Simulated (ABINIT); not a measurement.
Two runs on SnSe2 (P-3m1).

It takes space group P-3m1 (No. 164, trigonal). The conventional cell has a = 3.811 Å, b = 3.811 Å, c = 6.136 Å, α = 90.00°, β = 90.00°, γ = 120.00°. Nearest to Sn lie 6 Se at 2.68 Å. Nearest to Se lie 3 Sn at 2.68 Å. Farther neighbours and most contacts between anions are not listed.

```cif
data_structure
_symmetry_space_group_name_H-M 'P 1'
_symmetry_Int_Tables_number 1
_cell_length_a 3.8110
_cell_length_b 3.8110
_cell_length_c 6.1360
_cell_angle_alpha 90.000
_cell_angle_beta 90.000
_cell_angle_gamma 120.000
_cell_volume 77.18
loop_
_atom_site_label
_atom_site_type_symbol
_atom_site_fract_x
_atom_site_fract_y
_atom_site_fract_z
_atom_site_occupancy
Sn1 Sn 0.00000 0.00000 0.00000 1
Se2 Se 0.33333 0.66667 0.24900 1
Se3 Se 0.66667 0.33333 0.75100 1
```

The cell and positions come from the Crystallography Open Database and are kept as given unless a step says otherwise.

The first (ABINIT, G0W0 on PBE, norm-conserving files, 3×3×2 mesh, 237 bands, screening to 163.3 eV, Godby-Needs plasmon pole) moved the gap on the mesh from 1.10 eV to 1.70 eV.

What gap does the second give (ABINIT, evGW on PBE, norm-conserving files, 3×3×2 mesh, 237 bands, screening to 163.3 eV, Godby-Needs plasmon pole, carried to self-consistency)?

1.88 eV, that is +0.18 eV from the first. Updating W too weakens the screening and widens the gap further.

A denser mesh or path gives a starting gap of 0.72 eV: the GW mesh misses a band edge, so its gaps are not the fundamental one.

The 3×3×2 mesh is coarse for this cell, which bears on the long-range parts of exchange and screening.

Wall times in the study that this comes from, which may hold more runs than are used here (ABINIT, PBE, SnSe2, 3 atoms, cutoff 48 Ha), all on 8 MPI ranks of Intel Xeon Platinum 8259CL at 2.50GHz (Skylake/Cascade Lake), shared host:

| run | k-mesh | bands | screening cutoff | frequencies | runs | wall time |
| --- | --- | --- | --- | --- | --- | --- |
| SCF | 6×6×4 | – | – | – | 1 | 79 s |
| states at fixed density | 3×3×2 | 259 | – | – | 1 | 2.8 min |
| screening | 3×3×2 | 237 | 6 Ha | plasmon pole | 1 | 92 s |
| G0W0 self-energy | 3×3×2 | 237 | 6 Ha | plasmon pole | 1 | 13 s |
| screening, one cycle | 3×3×2 | 237 | 6 Ha | plasmon pole | 4 | 33 to 91 s each |
| evGW self-energy, one cycle | 3×3×2 | 237 | 6 Ha | plasmon pole | 2 | 2.3 min each |

Each time is that of one step. Some steps read the files of earlier runs, which need not all be listed here.

[Paths, hosts, dates, memory and timing lines, banners, echoed tables and standing remarks are left out of the program output.]

[Logs are printed without paths, hosts, clocks, repeated set-up lines and the standing remarks that a program may print on its own settings, such as how far it seeks lower states.]

[Runs of the session that timed out or met a known fault of the program may be left out.]

[Hosts, paths, dates, database ids (printed as entryN), source tags and the programs' standing remarks are cut or masked in the printed files.]

[G0W0 gaps are taken among the corrected bands and points alone; a level outside them can change the order at an edge.]

[Where the unnamed code stands beside ABINIT at settings called matched, ABINIT's density can come from a denser mesh and the files from another edition; pairs whose starting gaps differed by over 0.03 eV were left out, so agreement reads better than it is.]
